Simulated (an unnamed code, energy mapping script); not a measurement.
# Spin model of LaCo2P2 from collinear orders

How strongly do the moments of LaCo2P2 couple under LDA? The plan is to run several orders and fit a Heisenberg model.

Program: the unnamed code. Level of theory: LDA; plane waves, collinear spin, no spin–orbit coupling. Results are calculated unless marked as measured.

**1. Starting point**

Symmetry: I4/mmm, No. 139, tetragonal system. Conventional cell: a = 3.800 Å, b = 3.800 Å, c = 11.014 Å, α = 90.00°, β = 90.00°, γ = 90.00°. Nearest to La lie 8 P at 3.15 Å and 8 Co at 3.35 Å. Nearest to Co lie 4 P at 2.20 Å and 4 Co at 2.69 Å and 4 La at 3.35 Å. Nearest to P lie 4 Co at 2.20 Å and 4 La at 3.15 Å. Farther neighbours are not listed.

Coordinates:

```cif
data_structure
_symmetry_space_group_name_H-M 'P 1'
_symmetry_Int_Tables_number 1
_cell_length_a 6.1277
_cell_length_b 6.1277
_cell_length_c 6.1277
_cell_angle_alpha 143.870
_cell_angle_beta 143.870
_cell_angle_gamma 52.022
_cell_volume 79.54
loop_
_atom_site_label
_atom_site_type_symbol
_atom_site_fract_x
_atom_site_fract_y
_atom_site_fract_z
_atom_site_occupancy
La1 La 0.00000 0.00000 0.00000 1
Co2 Co 0.75000 0.25000 0.50000 1
Co3 Co 0.25000 0.75000 0.50000 1
P4 P 0.35035 0.35035 0.00000 1
P5 P 0.64965 0.64965 0.00000 1
```

The cell comes from a database of computed structures, and need not be the one that the compound takes in experiment.

No correction acts on the open shell here, which makes this the cheap baseline.

**2. Order 1: parallel, cell A of 5 atoms**

The parallel order is the zero of energy for this cell and mesh.

Input file input.yaml:

```yaml
crystal:
  lattice:
    - [0.0, -3.800378646, 0.0]
    - [3.800378647, -1.0e-09, 0.0]
    - [-1.900189323, 1.900189323, 5.507050033]
  atoms:
    - { symbol: La, position: [0.0, 0.0, 0.0] }
    - { symbol: Co, position: [0.75, 0.25, 0.5], spin: 2.0 }
    - { symbol: Co, position: [0.25, 0.75, 0.5], spin: 2.0 }
    - { symbol: P, position: [0.35034909, 0.35034909, 0.70069818] }
    - { symbol: P, position: [0.64965091, 0.64965091, 0.29930182] }
magnetization:
  spin_polarized: true
kpoints:
  mp_grid: { grid: [8, 8, 8] }
hamiltonian:
  xc: lda
scf:
  occupations: { method: fermi_dirac, width: 0.1 }
output:
  eigenvalues: true
```

The run is started by

```sh
$ dft run input.yaml --threads 4 --pin off --max-ram 8192MiB --backend cpu --events-out ev --progress --plain --runs-dir out
```

Numbers of over 12 decimals in the logs are rounded to 6 here.

Output:

```text
Engine: dft, aarch64-unknown-linux-gnu
Pseudopotentials: kind: paw
Pseudopotential: La, paw, valence charge 11, recommended cutoff 420 eV (normal), La.paw
Pseudopotential: Co, paw, valence charge 17, recommended cutoff 420 eV (normal), Co.paw
Pseudopotential: P, paw, valence charge 5, recommended cutoff 420 eV (normal), P.paw
Functional definition: SPW92
  exchange = slater_x
  correlation = pw_c
Crystal: 5 atoms, lattice volume = 79.538 Å³
Basis set: ecut = 420 eV, 1567 PW (Γ)
Bands: 36, of which v1, the nominal top of the filled ones, is band 28 counted from 1 (27 counted from 0)
Symmetry: 16 space group operations
Space group: I4/mmm (ITA 139), of the structure as read, at distance tolerance 4.3e-5 Å
Magnetic group: BNS 139.531 (UNI 1191), of the structure as read, at distance tolerance 4.3e-5 Å
k-points: 59 of 512
Non-local potential: La, projectors of the file, l = 0: 3, l = 1: 2, l = 2: 2, l = 3: 3
Non-local potential: Co, projectors of the file, l = 0: 3, l = 1: 2, l = 2: 3, l = 3: 1
Non-local potential: P, projectors of the file, l = 0: 2, l = 1: 2, l = 2: 2
PAW form: soft (Blöchl's): semilocal exchange-correlation on the pseudo side does not see the compensation charge
PAW frozen core: La, regenerated for the run's functional, and the local potential with it (the file was generated under x = pbe(κ = 0.804, μ = 0.219515), c = pbe(β = 0.066725))
PAW frozen core: Co, regenerated for the run's functional, and the local potential with it (the file was generated under x = pbe(κ = 0.804, μ = 0.219515), c = pbe(β = 0.066725))
PAW frozen core: P, regenerated for the run's functional, and the local potential with it (the file was generated under x = pbe(κ = 0.804, μ = 0.219515), c = pbe(β = 0.066725))
PAW one-centre angular grid: La, 590 points (default); XC on 64 Gauss nodes
PAW one-centre angular grid: Co, 590 points (default); XC on 64 Gauss nodes
PAW one-centre angular grid: P, 110 points (default); XC on 64 Gauss nodes
Initial density: superposition of atomic densities (chi_scale 0.1, normalization cell, long waves kept (reshape's long-wave potential 0.01 eV rms))
Starting moments: Σ|m| = 4 μB on 2 of 5 sites
Initial wavefunctions: pseudopotential atomic-orbital guess
Functional: x = slater, c = lda
SCF iter   1: F=—  HF=-17664.942891 eV  |F-HF|=—  |Δ(HF+E_count)|=         —  Δρ=2.22e-1 (↑2.22e-1 ↓3.95e-2)  dr2=4.33e1  dr2_m=8.00e0  M=0.496 μB ∫|m|=1.441 μB  β_m=0.30  ethr=3.10e-3  ⟨swp⟩=5.3  Hψ=16660  notcnv=0
Mixer restart at iter 1: flushing history
preconditioner: auto → Kerker (q_TF=auto, 2.566 Å⁻¹)  [metal: Δε(μ)=0.005 eV  Ē_g=7.146 eV  σ=0.100 eV  W_gap=0.01  n_scr=24 (ndim 8)  ℏωp=25.3 eV  f_vac=0.000  D(μ)=4.73/eV (n_scr^D=40)]
spin=Collinear: Kerker preconditioning applied to the charge; magnetization (m = ρ↑ − ρ↓) channel mixes plain (no charge-response kernel on spin).
SCF iter   2: F=—  HF=-17654.247310 eV  |F-HF|=—  |Δ(HF+E_count)|=    1.07e1  Δρ=8.44e-2 (↑5.27e-2 ↓8.44e-2)  dr2=9.51e-1  dr2_m=3.26e0  M=1.006 μB ∫|m|=1.256 μB  β_m=0.32  ethr=3.10e-3  ⟨swp⟩=3.9  Hψ=11471  notcnv=0  defer=2
SCF iter   3: F=—  HF=-17656.181033 eV  |F-HF|=—  |Δ(HF+E_count)|=    1.93e0  Δρ=5.86e-2 (↑4.31e-2 ↓5.86e-2)  dr2=3.34e-1  dr2_m=1.82e0  M=0.919 μB ∫|m|=1.144 μB  β_m=0.56  ethr=1.73e-3  ⟨swp⟩=2.2  Hψ=7742  notcnv=0
SCF iter   4: F=—  HF=-17658.813038 eV  |F-HF|=—  |Δ(HF+E_count)|=    2.63e0  Δρ=3.55e-2 (↑1.75e-2 ↓3.55e-2)  dr2=2.04e0  dr2_m=6.22e-2  M=0.895 μB ∫|m|=0.975 μB  β_m=0.67  ethr=6.07e-4  ⟨swp⟩=4.4  Hψ=10122  notcnv=0  defer=1
SCF iter   5: F=—  HF=-17659.187809 eV  |F-HF|=—  |Δ(HF+E_count)|=   3.75e-1  Δρ=6.94e-3 (↑6.94e-3 ↓5.91e-3)  dr2=1.40e-1  dr2_m=1.73e-2  M=0.744 μB ∫|m|=0.815 μB  β_m=0.69  ethr=6.07e-4  ⟨swp⟩=3.5  Hψ=9802  notcnv=0
SCF iter   6: F=—  HF=-17659.138532 eV  |F-HF|=—  |Δ(HF+E_count)|=   4.93e-2  Δρ=8.31e-3 (↑8.31e-3 ↓3.62e-3)  dr2=5.92e-2  dr2_m=5.03e-3  M=0.700 μB ∫|m|=0.763 μB  β_m=0.84  ethr=2.54e-4  ⟨swp⟩=3.1  Hψ=7446  notcnv=0  defer=1
SCF iter   7: F=—  HF=-17659.166259 eV  |F-HF|=—  |Δ(HF+E_count)|=   2.77e-2  Δρ=1.66e-3 (↑1.66e-3 ↓7.73e-4)  dr2=2.28e-3  dr2_m=4.71e-4  M=0.698 μB ∫|m|=0.751 μB  β_m=0.92  ethr=1.08e-4  ⟨swp⟩=2.2  Hψ=7540  notcnv=0
SCF iter   8: F=—  HF=-17659.166789 eV  |F-HF|=—  |Δ(HF+E_count)|=   5.30e-4  Δρ=5.57e-4 (↑5.57e-4 ↓4.46e-4)  dr2=8.85e-4  dr2_m=5.75e-5  M=0.689 μB ∫|m|=0.739 μB  β_m=0.96  ethr=4.15e-6  ⟨swp⟩=2.1  Hψ=8622  notcnv=0
SCF iter   9: F=—  HF=-17659.166650 eV  |F-HF|=—  |Δ(HF+E_count)|=   1.40e-4  Δρ=4.08e-4 (↑4.08e-4 ↓3.18e-4)  dr2=4.22e-4  dr2_m=3.62e-6  M=0.685 μB ∫|m|=0.734 μB  β_m=0.98  ethr=1.61e-6  ⟨swp⟩=2.0  Hψ=7060  notcnv=0
SCF iter  10: F=—  HF=-17659.166661 eV  |F-HF|=—  |Δ(HF+E_count)|=   1.17e-5  Δρ=4.02e-5 (↑3.15e-5 ↓4.02e-5)  dr2=7.63e-7  dr2_m=8.11e-7  M=0.685 μB ∫|m|=0.734 μB  β_m=0.99  ethr=7.67e-7  ⟨swp⟩=2.0  Hψ=5676  notcnv=0
SCF iter  11: F=—  HF=-17659.166662 eV  |F-HF|=—  |Δ(HF+E_count)|=   1.06e-7  Δρ=1.59e-5 (↑6.89e-6 ↓1.59e-5)  dr2=7.23e-8  dr2_m=8.47e-8  M=0.684 μB ∫|m|=0.733 μB  β_m=1.00  ethr=1.39e-9  ⟨swp⟩=2.2  Hψ=7676  notcnv=0
SCF iter  12: F=—  HF=-17659.166661 eV  |F-HF|=—  |Δ(HF+E_count)|=   1.97e-8  Δρ=2.84e-6 (↑2.84e-6 ↓1.58e-6)  dr2=2.48e-8  dr2_m=1.39e-9  M=0.684 μB ∫|m|=0.732 μB  β_m=1.00  ethr=1.31e-10  ⟨swp⟩=2.0  Hψ=6559  notcnv=0
SCF iter  13: F=-17659.166661 eV  HF=-17659.166661 eV  |F-HF|=1.93e-10  |Δ(HF+E_count)|=  4.87e-10  Δρ=4.27e-7 (↑3.18e-7 ↓4.27e-7)  dr2=3.35e-10  dr2_m=5.61e-12  M=0.684 μB ∫|m|=0.732 μB  ethr=4.51e-11  ⟨swp⟩=3.2  Hψ=12952  notcnv=0
SCF 1 converged in 13 iterations: F = -17659.166661 eV  dr2 = 3.35e-10
  greatest PAW one-centre occupation: 1.002 electrons in one spin orbital (limit 2), on the Co atom at site 2 (counted from 0), in its partial waves of l = 1
SCF converged after 13 iterations
Magnetization: 0.6841 μB (27.8420 up, 27.1580 down)
Absolute magnetization: 0.7334 μB (∫|ρ↑−ρ↓|, with the PAW one-centre terms)
Spin contamination: 0.0227 ħ² per cell (⟨S²⟩ above its minimum at these occupations)
Per-site moments (μB) at R_I (Å): [(0.00756848, 1.300405), (0.324784, 0.906779), (0.324784, 0.906779), (0.00405718, 0.906779), (0.00405718, 0.906779)]
Free energy (F): -17659.166661 eV
Harris-Foulkes:  -17659.166661 eV  (|F-HF|=1.93e-10)
Internal energy: -17659.023609 eV  (E = F + TS)
E sigma→0 (E₀):  -17659.095135 eV
Entropy (-TS):   -0.143053 eV (-28.611 meV/atom)
Fermi energy:    14.094183 eV
--- Per-component energies (eV) ---
  E_band       = -582.348711
  E_kinetic    = 1254.215768
  E_local      = -9162.294201  (includes V_loc(G=0)·N_el)
  E_nonlocal   = 1092.199583
  E_hartree    = 3994.259386
  E_xc         = -581.162600
  E_vxc        = -685.266992  (∫ρ·V_xc dr)
  E_paw        = -9233.296637  (= ΣΔE_a)
  E_vpaw       = -1069.720764  (= ΣTr[D̂ρ^β])
  E_aug_tail   = 0.000094  (compensation charges beyond the density's cutoff)
  E_ewald      = -5024.338922
  E_core_change = 1.393921  (= ΣΔE_core)
  E_smearing   = -0.143053  (= −TS)
  E_closure    = 0.000000  (closes the sum)
  Σ components = -17659.166661   (vs F -17659.166661, Δ=0.00e0)
--- Band table (eV; the first three rows and the last of 118) ---
  k-point 0 ↑: bands = [... 24 lower, 13.0044, 13.0044, 13.3552, 13.4986, 15.5557, 15.5557, 15.9403, 16.0627, ... 4 higher]
  k-point 1 ↑: bands = [... 24 lower, 13.0446, 13.0446, 13.4986, 13.5281, 15.5946, 15.5946, 15.9176, 15.9184, ... 4 higher]
  k-point 2 ↑: bands = [... 24 lower, 13.1488, 13.1488, 13.4986, 13.8950, 15.3399, 15.7033, 15.7033, 15.8526, ... 4 higher]
  k-point 58 ↓: bands = [... 24 lower, 12.7917, 12.9045, 12.9068, 12.9604, 14.3019, 14.3019, 16.1884, 16.1884, ... 4 higher]
```

It took 7.5 s on 4 threads of Arm Neoverse V2, shared host; peak memory 0.58 GiB.

Spin moment in the sphere by atom:

| atom | spin moment in the sphere (μB) |
| --- | --- |
| La1 | 0.008 |
| Co2 | 0.325 |
| Co3 | 0.325 |
| P4 | 0.004 |
| P5 | 0.004 |

The run ends ferromagnetic.

**3. Compensated +− start in cell A (5 atoms)**

Reversing part of the moments probes the couplings between the two sets.

Changes to input.yaml since step 2:

```diff
@@ -8,3 +8,3 @@
     - { symbol: Co, position: [0.75, 0.25, 0.5], spin: 2.0 }
-    - { symbol: Co, position: [0.25, 0.75, 0.5], spin: 2.0 }
+    - { symbol: Co, position: [0.25, 0.75, 0.5], spin: -2.0 }
     - { symbol: P, position: [0.35034909, 0.35034909, 0.70069818] }
```

Output:

```text
[...]
Crystal: 5 atoms, lattice volume = 79.538 Å³
Basis set: ecut = 420 eV, 1567 PW (Γ)
Bands: 36, of which v1, the nominal top of the filled ones, is band 28 counted from 1 (27 counted from 0)
Symmetry: 8 space group operations
[...]
k-points: 59 of 512 (time reversal used)
[...]
Starting moments: Σ|m| = 4 μB on 2 of 5 sites
Starting magnetic order: antiferromagnet; an inversion exchanges its spin sublattices: spin-degenerate at every k-point
[...]
SCF iter   1: F=—  HF=-17664.550204 eV  |F-HF|=—  |Δ(HF+E_count)|=         —  Δρ=1.40e-1 (↑1.40e-1 ↓1.40e-1)  dr2=4.34e1  dr2_m=3.80e0  M=0.000 μB ∫|m|=2.026 μB  β_m=0.30  ethr=3.10e-3  ⟨swp⟩=5.6  Hψ=16544  notcnv=0
[...]
SCF iter  35: F=-17659.166661 eV  HF=-17659.166661 eV  |F-HF|=4.21e-9  |Δ(HF+E_count)|=  9.09e-10  Δρ=1.40e-6 (↑1.13e-6 ↓1.40e-6)  dr2=4.48e-9  dr2_m=1.52e-11  M=0.684 μB ∫|m|=0.732 μB  ethr=1.42e-11  ⟨swp⟩=2.3  Hψ=10589  notcnv=0
SCF 1 converged in 35 iterations: F = -17659.166661 eV  dr2 = 4.48e-9
[...]
at 5 of the mixer's solves, the last at iteration 17, it left a direction of its history that read negative out of its fit and stepped the other way along it
WARN: the starting moments were not kept: 1 of 2 ended reversed and 1 kept their direction, counting a site from 0.1 of the cell's largest site moment. The largest reversed, site 2 (counted from 0, in the order of the report's site_moments_mub), started with -2.0 μB and closes at +3.2e-1 μB in its sphere. The starting moments cancel, and the net magnetisation is 6.9e-1 μB in size, over 0.1 of its absolute magnetisati [...]
SCF converged after 35 iterations
Magnetization: 0.6841 μB (27.8420 up, 27.1580 down)
Absolute magnetization: 0.7334 μB (∫|ρ↑−ρ↓|, with the PAW one-centre terms)
[...]
Per-site moments (μB) at R_I (Å): [(0.00756888, 1.300405), (0.324784, 0.906779), (0.324788, 0.906779), (0.00405742, 0.906779), (0.00405742, 0.906779)]
Free energy (F): -17659.166661 eV
[...]
Internal energy: -17659.023609 eV  (E = F + TS)
E sigma→0 (E₀):  -17659.095135 eV
Entropy (-TS):   -0.143053 eV (-28.611 meV/atom)
Fermi energy:    14.094176 eV
[...]
--- Band table (eV; the first three rows and the last of 118) ---
  k-point 0 ↑: bands = [... 24 lower, 13.0044, 13.0044, 13.3552, 13.4986, 15.5557, 15.5557, 15.9403, 16.0628, ... 4 higher]
  k-point 1 ↑: bands = [... 24 lower, 13.0446, 13.0446, 13.4986, 13.5281, 15.5946, 15.5946, 15.9176, 15.9184, ... 4 higher]
  k-point 2 ↑: bands = [... 24 lower, 13.1488, 13.1488, 13.4986, 13.8950, 15.3399, 15.7033, 15.7033, 15.8526, ... 4 higher]
  k-point 58 ↓: bands = [... 24 lower, 12.7917, 12.9045, 12.9067, 12.9604, 14.3019, 14.3019, 16.1884, 16.1884, ... 4 higher]
```

Run time: 36 s. Hardware: 4 threads; peak memory 0.55 GiB.

Spin moment in the sphere by atom:

| atom | spin moment in the sphere (μB) |
| --- | --- |
| La1 | 0.008 |
| Co2 | 0.325 |
| Co3 | 0.325 |
| P4 | 0.004 |
| P5 | 0.004 |

The run ends ferromagnetic, not as typed: a moment turned or collapsed in the SCF or in the program's search for a lower state.

**4. Parallel start in cell B (10 atoms)**

The parallel order again, as the reference for this cell.

Input file input.yaml:

```yaml
crystal:
  lattice:
    - [-3.800378647, 3.800378647, 0.0]
    - [3.800378647, 3.800378645, 0.0]
    - [1.900189323, -1.900189323, -5.507050033]
  atoms:
    - { symbol: La, position: [0.0, 0.0, 0.0] }
    - { symbol: La, position: [0.5, 0.5, 0.0] }
    - { symbol: Co, position: [0.0, 0.25, 0.5], spin: 2.0 }
    - { symbol: Co, position: [0.5, 0.75, 0.5], spin: 2.0 }
    - { symbol: Co, position: [0.5, 0.25, 0.5], spin: 2.0 }
    - { symbol: Co, position: [0.0, 0.75, 0.5], spin: 2.0 }
    - { symbol: P, position: [0.64965091, 0.0, 0.29930182] }
    - { symbol: P, position: [0.14965091, 0.5, 0.29930182] }
    - { symbol: P, position: [0.35034909, 0.0, 0.70069818] }
    - { symbol: P, position: [0.85034909, 0.5, 0.70069818] }
magnetization:
  spin_polarized: true
kpoints:
  mp_grid: { grid: [6, 6, 6] }
hamiltonian:
  xc: lda
scf:
  occupations: { method: fermi_dirac, width: 0.1 }
output:
  eigenvalues: true
```

Output:

```text
[...]
Crystal: 10 atoms, lattice volume = 159.075 Å³
Basis set: ecut = 420 eV, 3111 PW (Γ)
Bands: 71, of which v1, the nominal top of the filled ones, is band 55 counted from 1 (54 counted from 0)
Symmetry: 16 space group operations
[...]
k-points: 52 of 216
[...]
Starting moments: Σ|m| = 8 μB on 4 of 10 sites
[...]
k-point 0 ↑: bands = [... 51 lower, 13.0006, 13.0009, 13.0535, 13.3549, 13.4901, 13.8112, 13.8992, 15.5535, ... 12 higher]
  k-point 1 ↑: bands = [... 51 lower, 12.8572, 13.0703, 13.0706, 13.4901, 13.6402, 13.8498, 13.8882, 15.6215, ... 12 higher]
  k-point 2 ↑: bands = [... 51 lower, 12.8571, 13.2255, 13.2258, 13.4901, 13.8498, 13.8881, 14.1360, 14.7771, ... 12 higher]
  k-point 51 ↓: bands = [... 51 lower, 12.9627, 13.8941, 13.8941, 14.3778, 14.3778, 15.2454, 15.2454, 15.2981, ... 12 higher]
[key lines of the parts left out:]
SCF converged after 14 iterations
Magnetization: 1.4389 μB (55.7194 up, 54.2806 down)
Free energy (F): -35318.331786 eV
Fermi energy:    14.099498 eV
```

It took 33 s on 4 threads; peak memory 1.2 GiB; 2.1 min of CPU time.

The run ends ferromagnetic. For each magnetic atom its energy differs from the parallel run of the first cell by 0.16 meV, an error that one common reference would have brought in.

**5. Order 4: compensated +−−+, cell B of 10 atoms**

Reversing part of the moments probes the couplings between the two sets.

Changes to input.yaml since step 4:

```diff
@@ -9,4 +9,4 @@
     - { symbol: Co, position: [0.0, 0.25, 0.5], spin: 2.0 }
-    - { symbol: Co, position: [0.5, 0.75, 0.5], spin: 2.0 }
-    - { symbol: Co, position: [0.5, 0.25, 0.5], spin: 2.0 }
+    - { symbol: Co, position: [0.5, 0.75, 0.5], spin: -2.0 }
+    - { symbol: Co, position: [0.5, 0.25, 0.5], spin: -2.0 }
     - { symbol: Co, position: [0.0, 0.75, 0.5], spin: 2.0 }
```

Output:

```text
[...]
Crystal: 10 atoms, lattice volume = 159.075 Å³
Basis set: ecut = 420 eV, 3111 PW (Γ)
Bands: 71, of which v1, the nominal top of the filled ones, is band 55 counted from 1 (54 counted from 0)
Symmetry: 8 space group operations
[...]
k-points: 52 of 216
[...]
Starting moments: Σ|m| = 8 μB on 4 of 10 sites
[...]
k-point 0 ↑: bands = [... 51 lower, 13.0006, 13.0009, 13.0534, 13.3549, 13.4901, 13.8111, 13.8992, 15.5535, ... 12 higher]
  k-point 1 ↑: bands = [... 51 lower, 12.8571, 13.0703, 13.0706, 13.4901, 13.6402, 13.8497, 13.8881, 15.6215, ... 12 higher]
  k-point 2 ↑: bands = [... 51 lower, 12.8571, 13.2255, 13.2258, 13.4901, 13.8498, 13.8881, 14.1360, 14.7771, ... 12 higher]
  k-point 51 ↓: bands = [... 51 lower, 12.9627, 13.8941, 13.8941, 14.3778, 14.3778, 15.2454, 15.2454, 15.2981, ... 12 higher]
[key lines of the parts left out:]
SCF converged after 2 iterations
Magnetization: 1.4390 μB (55.7195 up, 54.2805 down)
Free energy (F): -35318.331786 eV
Fermi energy:    14.099497 eV
```

The job ended after 4.3 min (4 threads; peak memory 3.3 GiB; 17 min of CPU time).

The run ends ferromagnetic, not as typed: a moment turned or collapsed in the SCF or in the program's search for a lower state.

**6. Run 5 (compensated +−+−; cell B, 10 atoms)**

Reversing part of the moments probes the couplings between the two sets.

Changes to input.yaml since step 5:

```diff
@@ -10,4 +10,4 @@
     - { symbol: Co, position: [0.5, 0.75, 0.5], spin: -2.0 }
-    - { symbol: Co, position: [0.5, 0.25, 0.5], spin: -2.0 }
-    - { symbol: Co, position: [0.0, 0.75, 0.5], spin: 2.0 }
+    - { symbol: Co, position: [0.5, 0.25, 0.5], spin: 2.0 }
+    - { symbol: Co, position: [0.0, 0.75, 0.5], spin: -2.0 }
     - { symbol: P, position: [0.64965091, 0.0, 0.29930182] }
```

Output:

```text
[...]
Crystal: 10 atoms, lattice volume = 159.075 Å³
Basis set: ecut = 420 eV, 3111 PW (Γ)
Bands: 71, of which v1, the nominal top of the filled ones, is band 55 counted from 1 (54 counted from 0)
Symmetry: 8 space group operations
[...]
k-points: 52 of 216
[...]
Starting moments: Σ|m| = 8 μB on 4 of 10 sites
[...]
k-point 0 ↑: bands = [... 51 lower, 13.1983, 13.2227, 13.2227, 13.4179, 14.0400, 14.2542, 14.3431, 15.6248, ... 12 higher]
  k-point 1 ↑: bands = [... 51 lower, 13.0735, 13.2907, 13.2907, 13.7321, 14.0400, 14.2899, 14.3305, 15.6944, ... 12 higher]
  k-point 2 ↑: bands = [... 51 lower, 13.0972, 13.4424, 13.4424, 14.0400, 14.2840, 14.2901, 14.3304, 14.8843, ... 12 higher]
  k-point 51 ↓: bands = [... 51 lower, 12.7335, 13.7419, 13.7419, 14.1952, 14.1952, 15.0557, 15.0557, 15.1959, ... 12 higher]
[key lines of the parts left out:]
SCF converged after 2 iterations
Magnetization: -1.4389 μB (54.2805 up, 55.7195 down)
Free energy (F): -35318.331786 eV
Fermi energy:    14.099499 eV
```

It took 4.7 min on 4 threads; peak memory 3.4 GiB; 19 min of CPU time.

The run ends ferromagnetic, not as typed: a moment turned or collapsed in the SCF or in the program's search for a lower state.

[end of part 1 of 2]

[Logs and program files are shortened in this print: banners, set-up blocks, solver, clock and traceback lines can be left out without a mark of their own.]

[Logs are printed without paths, hosts, clocks, repeated set-up lines and the standing remarks that a program may print on its own settings, such as how far it seeks lower states.]

[Hosts, paths, dates, database ids (printed as entryN), source tags and the programs' standing remarks are cut or masked in the printed files.]

[Where a cell is said to come from a database of computed structures, the database is the Materials Project.]
